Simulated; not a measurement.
# YbZn (Pm-3m): phonon inputs changed

Which inputs matter for the phonons of YbZn (Pm-3m), and which break the run?

Calculated with an electronic-structure code; DFT PBEsol, scalar-relativistic, plane waves, PAW.

### Step 1. The starting structure

It takes space group Pm-3m (No. 221, cubic). Conventional cell: a = 3.498 Å, b = 3.498 Å, c = 3.498 Å, α = 90.00°, β = 90.00°, γ = 90.00°. Yb has 8 Zn at 3.03 Å nearest. Nearest to Zn lie 8 Yb at 3.03 Å. Farther neighbours are not listed.

### Step 2. Linear response at the zone centre

The cell comes from relaxations at this level that are not shown. The zone centre comes first: it holds the modes that light can see, as far as symmetry allows. No field response is asked, since the mesh shows no gap.

The input, input.yaml:

```yaml
crystal:
  lattice:
    - [3.4979048314, 0.0, 0.0]
    - [0.0, 3.4979048314, 0.0]
    - [0.0, 0.0, 3.4979048314]
  atoms:
    - { symbol: Yb, position: [0.0, 0.0, 0.0] }
    - { symbol: Zn, position: [0.5, 0.5, 0.5] }
kpoints:
  mp_grid: { grid: [12, 12, 12] }
hamiltonian:
  xc: pbesol
scf:
  occupations: { method: methfessel_paxton, width: 0.2 }
output:
  eigenvalues: true
phonons:
  method: dfpt
```

The run is started by

```
$ dft run input.yaml --threads 8 --pin off --max-ram 14336MiB --backend cpu --events-out ev --progress --plain --runs-dir out
```

Numbers of over 12 decimals in the logs are rounded to 6 here.

Output:

```text
Engine: dft, x86_64-unknown-linux-gnu
Pseudopotentials: kind: paw
Pseudopotential: Yb, paw, valence charge 24, recommended cutoff 420 eV (normal), Yb.paw
Pseudopotential: Zn, paw, valence charge 12, recommended cutoff 420 eV (normal), Zn.paw
Functional definition: PBEsol
  exchange = pbesol_x
  correlation = pbesol_c
Crystal: 2 atoms, lattice volume = 42.798 Å³
Basis set: ecut = 420 eV, 847 PW (Γ), exchange–correlation on 48×48×48 points (8 copies of the dense FFT grid, shifted against one another)
Bands: 22, of which v1, the nominal top of the filled ones, is band 18 counted from 1 (17 counted from 0)
Symmetry: 48 space group operations
k-points: 196 of 1728 (irreducible under 8 space group operations, time reversal used)
Non-local potential: Yb, projectors of the file, l = 0: 3, l = 1: 2, l = 2: 2, l = 3: 3
Non-local potential: Zn, projectors of the file, l = 0: 2, l = 1: 2, l = 2: 3, l = 3: 1
PAW form: soft (Blöchl's): semilocal exchange-correlation on the pseudo side does not see the compensation charge
PAW frozen core: Yb, regenerated for the run's functional, and the local potential with it (the file was generated under x = pbe(κ = 0.804, μ = 0.219515), c = pbe(β = 0.066725))
PAW frozen core: Zn, regenerated for the run's functional, and the local potential with it (the file was generated under x = pbe(κ = 0.804, μ = 0.219515), c = pbe(β = 0.066725))
PAW one-centre angular grid: Yb, 590 points (default); XC on 64 Gauss nodes
PAW one-centre angular grid: Zn, 590 points (default); XC on 64 Gauss nodes
Initial density: superposition of atomic densities (chi_scale 0.1, normalization cell)
Initial wavefunctions: pseudopotential atomic-orbital guess
Functional: x = pbesol(κ = 0.804, μ = 0.123457), c = pbesol(β = 0.046)
SCF iter   1: F=—  HF=-16958.259195 eV  |F-HF|=—  |Δ(HF+E_count)|=         —  Δρ=5.11e-2  dr2=9.03e-1  ethr=3.10e-3  ⟨swp⟩=5.2  Hψ=19061  notcnv=0
preconditioner: auto → Kerker (q_TF=auto, 2.651 Å⁻¹)  [metal: Δε(μ)=0.033 eV  Ē_g=9.033 eV  σ=0.200 eV  W_gap=0.14  n_scr=18 (ndim 8)  ℏωp=33.1 eV  f_vac=0.000  D(μ)=7.07/eV (n_scr^D=122)]
SCF iter   2: F=—  HF=-16958.070064 eV  |F-HF|=—  |Δ(HF+E_count)|=   1.89e-1  S|Δr|=    0.00e0  Δρ=1.51e-2  dr2=1.03e-1  ethr=2.51e-3  ⟨swp⟩=2.4  Hψ=9480  notcnv=0
SCF iter   3: F=—  HF=-16958.030251 eV  |F-HF|=—  |Δ(HF+E_count)|=   3.98e-2  S|Δr|=    0.00e0  Δρ=1.15e-2  dr2=6.43e-2  ethr=2.86e-4  ⟨swp⟩=2.0  Hψ=7364  notcnv=0
SCF iter   4: F=—  HF=-16958.010666 eV  |F-HF|=—  |Δ(HF+E_count)|=   1.96e-2  S|Δr|=    0.00e0  Δρ=2.67e-3  dr2=1.93e-3  ethr=1.79e-4  ⟨swp⟩=2.0  Hψ=5639  notcnv=0
SCF iter   5: F=—  HF=-16958.012206 eV  |F-HF|=—  |Δ(HF+E_count)|=   1.54e-3  S|Δr|=    0.00e0  Δρ=1.44e-3  dr2=8.28e-4  ethr=5.36e-6  ⟨swp⟩=2.8  Hψ=10063  notcnv=0
SCF iter   6: F=—  HF=-16958.012196 eV  |F-HF|=—  |Δ(HF+E_count)|=   1.09e-5  S|Δr|=    0.00e0  Δρ=4.46e-4  dr2=9.48e-5  ethr=2.30e-6  ⟨swp⟩=2.3  Hψ=5714  notcnv=0
SCF iter   7: F=—  HF=-16958.012198 eV  |F-HF|=—  |Δ(HF+E_count)|=   2.22e-6  S|Δr|=    0.00e0  Δρ=1.57e-4  dr2=8.11e-6  ethr=2.63e-7  ⟨swp⟩=2.4  Hψ=6040  notcnv=0
SCF iter   8: F=—  HF=-16958.012196 eV  |F-HF|=—  |Δ(HF+E_count)|=   1.62e-6  S|Δr|=    0.00e0  Δρ=2.81e-5  dr2=1.94e-7  ethr=2.25e-8  ⟨swp⟩=2.0  Hψ=7506  notcnv=0
SCF iter   9: F=—  HF=-16958.012196 eV  |F-HF|=—  |Δ(HF+E_count)|=   3.42e-7  S|Δr|=    0.00e0  Δρ=1.01e-5  dr2=3.52e-8  ethr=5.38e-10  ⟨swp⟩=2.2  Hψ=7906  notcnv=0
SCF iter  10: F=—  HF=-16958.012196 eV  |F-HF|=—  |Δ(HF+E_count)|=   4.06e-8  S|Δr|=    0.00e0  Δρ=2.86e-6  dr2=3.75e-9  ethr=9.77e-11  ⟨swp⟩=2.7  Hψ=9050  notcnv=0
SCF iter  11: F=—  HF=-16958.012196 eV  |F-HF|=—  |Δ(HF+E_count)|=  5.38e-10  S|Δr|=    0.00e0  Δρ=2.19e-6  dr2=2.04e-9  ethr=1.04e-11  ⟨swp⟩=2.4  Hψ=7991  notcnv=0
SCF iter  12: F=—  HF=-16958.012196 eV  |F-HF|=—  |Δ(HF+E_count)|=   1.02e-9  S|Δr|=    0.00e0  Δρ=3.76e-7  dr2=8.28e-11  ethr=5.67e-12  ⟨swp⟩=2.2  Hψ=6569  notcnv=0
SCF iter  13: F=—  HF=-16958.012196 eV  |F-HF|=—  |Δ(HF+E_count)|=  1.82e-11  S|Δr|=    0.00e0  Δρ=1.87e-7  dr2=1.69e-11  ethr=1.00e-12  ⟨swp⟩=1.4  Hψ=4828  notcnv=0
SCF iter  14: F=-16958.012196 eV  HF=-16958.012196 eV  |F-HF|=3.64e-12  |Δ(HF+E_count)|=  3.64e-12  S|Δr|=    0.00e0  Δρ=3.36e-8  dr2=3.79e-13  ethr=1.00e-12  ⟨swp⟩=7.0  Hψ=23429  notcnv=0
SCF 1 converged in 14 iterations: F = -16958.012196 eV  dr2 = 3.79e-13
  greatest PAW one-centre occupation: 0.998 electrons in one spin orbital (limit 2), on the Yb atom at site 0 (counted from 0), in its partial waves of l = 3
DFPT response loops at Γ: preconditioner auto → Kerker (q_TF=auto, 2.651 Å⁻¹) (partly filled bands, converged f_vac=0.000); β = 1.00, the filter's whole step (`scf.mixing.beta` (0.50) is not read by the response loops under this deck's `scf.mixing.preconditioner`; to damp them name `kerker` or `kerker_dos`, under which they read `scf.mixing.beta`, and type it under 1.00, their step now; both keys bind the ground state too); Broyden in place of MSR1
SCF converged after 14 iterations
Stability not checked: this state was not tested for a lower state beside it, because cold or Methfessel-Paxton smearing, or corrected tetrahedra, fill the levels in a way that the test cannot read (fill_not_monotonic; see scf.lower_state_search)
Free energy (F): -16958.012196 eV
Harris-Foulkes:  -16958.012196 eV  (|F-HF|=3.64e-12)
Internal energy: -16958.123640 eV  (E = F + TS)
E sigma→0 (E₀):  -16958.040057 eV
Entropy (-TS):   0.111443 eV (55.722 meV/atom)
Fermi energy:    12.683026 eV
--- Per-component energies (eV) ---
  E_band       = 127.172268
  E_kinetic    = 491.336690
  E_local      = -7272.469559  (includes V_loc(G=0)·N_el)
  E_nonlocal   = 1158.052856
  E_hartree    = 3138.827509
  E_xc         = -300.819870
  E_vxc        = -259.178647  (∫ρ·V_xc dr)
  E_paw        = -9019.349787  (= ΣΔE_a)
  E_vpaw       = -268.223717  (= ΣTr[D̂ρ^β])
  E_aug_tail   = -0.000341  (compensation charges beyond the density's cutoff)
  E_ewald      = -5155.627686
  E_core_change = 1.926549  (= ΣΔE_core)
  E_smearing   = 0.111443  (= −TS)
  E_closure    = -0.000000  (closes the sum)
  Σ components = -16958.012196   (vs F -16958.012196, Δ=0.00e0)
--- Band table (eV; the first three rows and the last of 196) ---
  k-point 0: bands = [... 14 lower, 12.4349, 12.4349, 12.4853, 13.6911, 13.6911, 17.9565, 17.9565, 17.9565]
  k-point 1: bands = [... 14 lower, 12.4393, 12.4393, 12.4849, 13.6030, 13.7269, 17.4784, 17.4784, 17.6442]
  k-point 2: bands = [... 14 lower, 12.4533, 12.4533, 12.4836, 13.2026, 13.8279, 16.7543, 16.7543, 17.3498]
  k-point 195: bands = [... 14 lower, 12.4470, 12.4470, 12.4978, 12.4978, 12.4978, 13.3758, 18.5198, 18.5198]
--- Phonons (Γ-DFPT): 2 representative perturbations + reference, on 196 of 1728 k-points (Σ response iterations 6) ---
  k mesh reduced under 8 symmetry operations, with k and −k counted as one. Each operation leaves every solved perturbation unchanged. A smaller set is not used because it would not reduce the number of displacements times k-points to solve
  ASR residual: 9.520e-5 → 0.000e0 eV/Å²; symmetrization residual: 2.144e-7 eV/Å²
  ASR residual per site (eV/Å²): 9.52e-5 4.22e-5
  Γ frequencies (cm⁻¹): 0.00 0.00 0.00 138.18 138.18 138.18
  non-analytic LO–TO correction: not included (Born effective charges unavailable; polar crystals: no LO–TO splitting at Γ)
```

The job ended after 3.4 s (8 threads of AMD EPYC 9R45, shared host; peak memory 0.94 GiB; 21 s of CPU time).

Numbers from this step:

```yaml
volume_per_atom: 21.40 Å³
gap_on_the_k_mesh: 0 eV
sum_rule_residual_before_enforcement: 9.52e-5 eV/Å²
point_group: m-3m
highest_optical_mode_at_the_zone_centre_no_lo_to_term: 138.2 cm⁻¹
lowest_optical_zone_centre_mode: 138.2 cm⁻¹
```

Patterns of degenerate modes are one choice out of their space. Modes at Γ, with each element's share of the kinetic energy:

| mode | frequency (cm⁻¹) | symmetry | Yb % | Zn % |
| --- | --- | --- | --- | --- |
| 1 | 0.0 | acoustic | 73 | 27 |
| 2 | 0.0 | acoustic | 73 | 27 |
| 3 | 0.0 | acoustic | 73 | 27 |
| 4 | 138.2 | T1u | 27 | 73 |
| 5 | 138.2 | T1u | 27 | 73 |
| 6 | 138.2 | T1u | 27 | 73 |

Displacements in mode 6 (138.2 cm⁻¹), the largest set to 1:
```
Yb1  0.00  0.00 -0.38
Zn2  0.00  0.00  1.00
```

Before it was imposed, the acoustic sum rule was missed by 9.5e-5 eV/Å². Small misses are needed for a sound result but don't prove that mesh and cutoff are converged. The lowest optical mode is real, 138 cm⁻¹.

### Step 3. The dispersion

Stability and thermal properties need the whole zone. Linear response on a 4×4×4 q mesh gives force constants as far as a supercell of that size would.

input.yaml, as its differences from that of step 2:

```diff
@@ -18 +18,8 @@
   method: dfpt
+  qmesh: [4, 4, 4]
+  temperatures: { t_max: 1000, t_step: 50 }
+  qpath:
+    path:
+      - [[0.0, 0.0, 0.0], [0.0, 0.5, 0.0], [0.5, 0.5, 0.0], [0.0, 0.0, 0.0], [0.5, 0.5, 0.5], [0.0, 0.5, 0.0]]
+      - [[0.5, 0.5, 0.5], [0.5, 0.5, 0.0]]
+    npoints: 10
```

Output:

```text
[...]
Crystal: 2 atoms, lattice volume = 42.798 Å³
Basis set: ecut = 420 eV, 847 PW (Γ), exchange–correlation on 48×48×48 points (8 copies of the dense FFT grid, shifted against one another)
Bands: 22, of which v1, the nominal top of the filled ones, is band 18 counted from 1 (17 counted from 0)
Symmetry: 48 space group operations
k-points: 84 of 1728
[...]
SCF iter   1: F=—  HF=-16958.259294 eV  |F-HF|=—  |Δ(HF+E_count)|=         —  Δρ=5.11e-2  dr2=9.03e-1  ethr=3.10e-3  ⟨swp⟩=5.1  Hψ=8107  notcnv=0
[...]
SCF iter  14: F=-16958.012196 eV  HF=-16958.012196 eV  |F-HF|=3.64e-12  |Δ(HF+E_count)|=  7.28e-12  S|Δr|=    0.00e0  Δρ=4.19e-8  dr2=6.40e-13  ethr=1.00e-12  ⟨swp⟩=6.9  Hψ=9959  notcnv=0
SCF 1 converged in 14 iterations: F = -16958.012196 eV  dr2 = 6.40e-13
[...]
iter 1 solved again at ethr=2.90e-7 eV; its pass at ethr=3.10e-3 eV (dr2=1.05e-4 eV) is discarded
SCF iter   1: F=—  HF=-16958.012197 eV  |F-HF|=—  |Δ(HF+E_count)|=         —  Δρ=4.66e-6  dr2=8.85e-9  ethr=2.90e-7  ⟨swp⟩=3.8  Hψ=14352  notcnv=0
eigensolver tolerance schedule: the retry pair's looser diagonalisation over-reported the residual by 11807.12 of it (diagonalisation noise at an unbounded share of the residual, at the tolerance the schedule requests for it); recorded, not acted on — ethr = c·dr2/N_el stays at c = 1.0e-1
[...]
SCF iter   2: F=—  HF=-16958.012196 eV  |F-HF|=—  |Δ(HF+E_count)|=   5.67e-7  S|Δr|=    0.00e0  Δρ=2.60e-6  dr2=2.61e-9  ethr=2.46e-11  ⟨swp⟩=4.0  Hψ=5286  notcnv=0
[...]
SCF iter  10: F=-16958.012196 eV  HF=-16958.012196 eV  |F-HF|=7.28e-12  |Δ(HF+E_count)|=    0.00e0  S|Δr|=    0.00e0  Δρ=1.28e-8  dr2=9.92e-14  ethr=1.00e-12  ⟨swp⟩=2.1  Hψ=4623  notcnv=0
SCF 2 converged in 10 iterations: F = -16958.012196 eV  dr2 = 9.92e-14
phonons: the bands overlap, so this run is a metal and interpolates without the dipole-dipole term. If the crystal is really an insulator or semiconductor, its LO-TO splitting is missing
NSCF: frozen V_eff on 84 k-points
[...]
DFPT response loops at q = (0, 0, 0) (fractional): preconditioner auto → Kerker (q_TF=auto, 2.651 Å⁻¹) (partly filled bands, converged f_vac=0.000); β = 1.00, the filter's whole step (`scf.mixing.beta` (0.50) is not read by the response loops under this deck's `scf.mixing.preconditioner`; to damp them name `kerker` or `kerker_dos`, under which they read `scf.mixing.beta`, and type it under 1.00, their step now; both keys bind the ground state too); Broyden in place of MSR1
[...]
SCF converged after 14 iterations
[...]
Free energy (F): -16958.012196 eV
[...]
Internal energy: -16958.123640 eV  (E = F + TS)
E sigma→0 (E₀):  -16958.040057 eV
Entropy (-TS):   0.111443 eV (55.722 meV/atom)
Fermi energy:    12.683026 eV
[...]
--- Band table (eV; the first three rows and the last of 84) ---
  k-point 0: bands = [... 14 lower, 12.4349, 12.4349, 12.4853, 13.6911, 13.6911, 17.9565, 17.9565, 17.9565]
  k-point 1: bands = [... 14 lower, 12.4393, 12.4393, 12.4849, 13.6030, 13.7269, 17.4784, 17.4784, 17.6442]
  k-point 2: bands = [... 14 lower, 12.4533, 12.4533, 12.4836, 13.2026, 13.8279, 16.7543, 16.7543, 17.3498]
  k-point 83: bands = [... 14 lower, 12.4470, 12.4470, 12.4978, 12.4978, 12.4978, 13.3758, 18.5198, 18.5198]
--- Phonons (Γ-DFPT): 2 representative perturbations + reference (Σ response iterations 6) ---
  ASR residual: 6.118e-5 → 0.000e0 eV/Å²; symmetrization residual: 2.457e-6 eV/Å²
  ASR residual per site (eV/Å²): 6.12e-5 3.94e-5
  Γ frequencies (cm⁻¹): 0.00 0.00 0.00 138.19 138.19 138.19
--- Phonons (arbitrary-q DFPT): 10 irreducible q on the 4×4×4 mesh ---
  q = [0.0000, 0.0000, 0.0000] (star 1, of the zone-centre solve; hermiticity 1.48e-6, symmetrization 1.13e-11): -0.00 -0.00 0.00 138.19 138.19 138.19
  q = [0.0000, 0.0000, 0.2500] (star 6, 4 solved perturbations in 1848 linear systems a pass and spin channel, the states on 588 of 1728 k-point pairs; hermiticity 3.07e-6, symmetrization 7.28e-12): 50.35 50.35 62.63 128.94 132.72 132.72
[...]
q = [0.0000, 0.2500, -0.5000] (star 12, 6 solved perturbations on 588 of 1728 k-point pairs; hermiticity 2.34e-6, symmetrization 2.85e-8): 54.18 70.63 74.12 121.76 125.22 128.46
[...]
sum rule: each row above includes the acoustic sum rule's correction from the zone centre's row sums; it moved no ω² by more than (0.40 cm⁻¹)²
  mesh force constants: q→R imaginary residual 2.32e-18; ASR residual 6.118e-5 → 0.000e0 eV/Å²; symmetrization residual 3.997e-15 eV/Å²
  interpolated dispersion: 62 rows × 6 modes
  density of states and harmonic sums: on the 20×20×20 q-mesh, interpolated from the force constants of a 4×4×4 supercell (no non-analytic term)
  largest difference from the sums on the solved wave vectors: F 1.45e-2 eV, S 1.85e-5 and C_V 4.01e-6 eV/K
  zero-point energy: 0.035540 eV/cell   skipped modes (ω ≤ 0): 3   left out of the sums: 6.25e-5 of the cell's modes: C_V's classical limit lies that fraction below 3 k_B per atom; for a crystal, a wire or a layer, F and S can be off by more, and a phonons.interpolated_qmesh denser along its periods is the remedy for the sampling
```

Elapsed: 85 s, on 8 threads; peak memory 2.7 GiB; 10 min of CPU time.

Numbers from this step:

```yaml
sum_rule_residual_before_enforcement: 6.12e-5 eV/Å²
lowest_frequency_on_the_path: 0 cm⁻¹
highest_frequency_on_the_path_or_at_a_solved_wavevector: 138.2 cm⁻¹
mean_frequency: 95.6 cm⁻¹
debye_temperature_second_moment: 187 K
logarithmic_mean_frequency: 89.5 cm⁻¹
lowest_mode_on_the_q_mesh_acoustic_modes_at_gamma_apart: 39.42 cm⁻¹
zero_point_energy_per_atom: 17.77 meV
heat_capacity_at_300_k: 24.46 J/(mol atoms K)
vibrational_entropy_at_300_k: 46.29 J/(mol atoms K)
```

Frequencies (cm⁻¹) solved at each irreducible wavevector; negative means imaginary. Frequencies by wavevector, by row:

| q in reciprocal lattice units | star | mode 1 | mode 2 | mode 3 | mode 4 | mode 5 | mode 6 |
| --- | --- | --- | --- | --- | --- | --- | --- |
| 0 0 0 | 1 | 0 | 0 | 0 | 138.2 | 138.2 | 138.2 |
| 0 0 0.25 | 6 | 50.4 | 50.4 | 62.6 | 128.9 | 132.7 | 132.7 |
| 0 0 -0.5 | 3 | 75.9 | 75.9 | 96.6 | 103.5 | 124 | 124 |
| 0 0.25 0.25 | 12 | 39.4 | 62 | 88.5 | 115.7 | 129.1 | 135.1 |
| 0 0.25 -0.5 | 12 | 54.2 | 70.6 | 74.1 | 121.8 | 125.2 | 128.5 |
| 0 -0.5 -0.5 | 3 | 45.1 | 45.1 | 65 | 125.4 | 128.3 | 128.3 |
| 0.25 0.25 0.25 | 8 | 65.2 | 65.2 | 76.5 | 121.6 | 128.6 | 128.6 |
| 0.25 0.25 -0.5 | 12 | 50.5 | 77 | 89.3 | 117.5 | 119.2 | 127.6 |
| 0.25 -0.5 -0.5 | 6 | 69.3 | 69.3 | 83.3 | 117 | 120.4 | 120.4 |
| -0.5 -0.5 -0.5 | 1 | 99.7 | 99.7 | 99.7 | 101.3 | 101.3 | 101.3 |

Symmetry leaves 10 wavevectors to solve. The lowest mode among them, the acoustic zeros apart, lies at q = (0, 0.25, 0.25) and is real, 39.4 cm⁻¹.

### Step 4. Test: SCF threshold 0.001 eV

The change under test: SCF threshold 0.001 eV. Left out, the threshold of a response run is 1e-10 eV or tighter, since second derivatives need a tighter ground state than energies do; the typed value is looser. Against the base run the input also has a 2×2×2 q mesh and a cap on SCF iterations.

input.yaml, as its differences from that of step 3:

```diff
@@ -14,2 +14,4 @@
   occupations: { method: methfessel_paxton, width: 0.2 }
+  max_iter: 60
+  convergence: { dr2_threshold: 0.001 }
 output:
@@ -18,3 +20,3 @@
   method: dfpt
-  qmesh: [4, 4, 4]
+  qmesh: [2, 2, 2]
   temperatures: { t_max: 1000, t_step: 50 }
```

Output:

```text
[...]
Crystal: 2 atoms, lattice volume = 42.798 Å³
Basis set: ecut = 420 eV, 847 PW (Γ), exchange–correlation on 48×48×48 points (8 copies of the dense FFT grid, shifted against one another)
Bands: 22, of which v1, the nominal top of the filled ones, is band 18 counted from 1 (17 counted from 0)
Symmetry: 48 space group operations
k-points: 84 of 1728
[...]
SCF iter   1: F=—  HF=-16958.259294 eV  |F-HF|=—  |Δ(HF+E_count)|=         —  Δρ=5.11e-2  dr2=9.03e-1  ethr=3.10e-3  ⟨swp⟩=5.1  Hψ=8107  notcnv=0
[...]
SCF iter   8: F=-16958.012196 eV  HF=-16958.012196 eV  |F-HF|=6.70e-7  |Δ(HF+E_count)|=   1.67e-6  S|Δr|=    0.00e0  Δρ=2.30e-5  dr2=1.53e-7  ethr=1.91e-8  ⟨swp⟩=12.6  Hψ=19313  notcnv=0
SCF 1 converged in 8 iterations: F = -16958.012196 eV  dr2 = 1.53e-7
[...]
SCF iter   2: F=-16958.012196 eV  HF=-16958.012197 eV  |F-HF|=2.66e-7  |Δ(HF+E_count)|=   4.40e-8  S|Δr|=    0.00e0  Δρ=2.27e-5  dr2=2.29e-7  ethr=4.01e-10  ⟨swp⟩=7.3  Hψ=8177  notcnv=0
SCF 2 converged in 2 iterations: F = -16958.012196 eV  dr2 = 2.29e-7
[...]
SCF converged after 8 iterations
[...]
Free energy (F): -16958.012196 eV
[...]
Internal energy: -16958.123660 eV  (E = F + TS)
E sigma→0 (E₀):  -16958.040062 eV
Entropy (-TS):   0.111464 eV (55.732 meV/atom)
Fermi energy:    12.682811 eV
[...]
--- Band table (eV; the first three rows and the last of 84) ---
  k-point 0: bands = [... 14 lower, 12.4346, 12.4346, 12.4851, 13.6912, 13.6912, 17.9563, 17.9563, 17.9563]
  k-point 1: bands = [... 14 lower, 12.4390, 12.4390, 12.4847, 13.6031, 13.7271, 17.4783, 17.4783, 17.6440]
  k-point 2: bands = [... 14 lower, 12.4530, 12.4530, 12.4834, 13.2026, 13.8280, 16.7543, 16.7543, 17.3498]
  k-point 83: bands = [... 14 lower, 12.4467, 12.4467, 12.4975, 12.4975, 12.4975, 13.3756, 18.5197, 18.5197]
[...]
ASR residual: 5.816e-3 → 0.000e0 eV/Å²; symmetrization residual: 3.729e-8 eV/Å²
  ASR residual per site (eV/Å²): 5.82e-3 3.54e-3
  Γ frequencies (cm⁻¹): 0.00 0.00 0.00 138.19 138.19 138.19
--- Phonons (arbitrary-q DFPT): 4 irreducible q on the 2×2×2 mesh ---
[...]
interpolated dispersion: 62 rows × 6 modes
[...]
```

Run time: 15 s. Hardware: 8 threads; peak memory 1.3 GiB.

This step gave:

| Property | Result |
| --- | --- |
| sum-rule residual before enforcement | 0.005816 eV/Å² |
| mean frequency | 94.6 cm⁻¹ |
| Debye temperature (second moment) | 185 K |
| logarithmic mean frequency | 88.8 cm⁻¹ |
| lowest mode on the q mesh (acoustic modes at Γ apart) | 45.06 cm⁻¹ |
| zero-point energy per atom | 17.6 meV |
| heat capacity at 300 K | 24.47 J/(mol atoms K) |
| vibrational entropy at 300 K | 46.48 J/(mol atoms K) |

Frequencies (cm⁻¹) solved at each irreducible wavevector; negative means imaginary. Frequencies by wavevector, by row:

| q in reciprocal lattice units | star | mode 1 | mode 2 | mode 3 | mode 4 | mode 5 | mode 6 |
| --- | --- | --- | --- | --- | --- | --- | --- |
| 0 0 0 | 1 | 0 | 0 | 0 | 138.2 | 138.2 | 138.2 |
| 0 0 -0.5 | 3 | 75.9 | 75.9 | 96.6 | 103.5 | 124 | 124 |
| 0 -0.5 -0.5 | 3 | 45.1 | 45.1 | 65 | 125.4 | 128.3 | 128.3 |
| -0.5 -0.5 -0.5 | 1 | 99.7 | 99.7 | 99.7 | 101.3 | 101.3 | 101.3 |

Patterns of degenerate modes are one choice out of their space. The modes at Γ (shares of kinetic energy by element, %):

(Unchanged from step 2.)

With SCF threshold 0.001 eV the modes at Γ move by less than 0.1 cm⁻¹. The program converged the ground state far past the typed threshold, as a response run does, so the frequencies hardly move; the sum-rule residuals can still show it.

[end of part 1 of 2]

[Logs are printed without paths, hosts, clocks, repeated set-up lines and the standing remarks that a program may print on its own settings, such as how far it seeks lower states.]

[Hosts, paths, dates, database ids (printed as entryN), source tags and the programs' standing remarks are cut or masked in the printed files.]
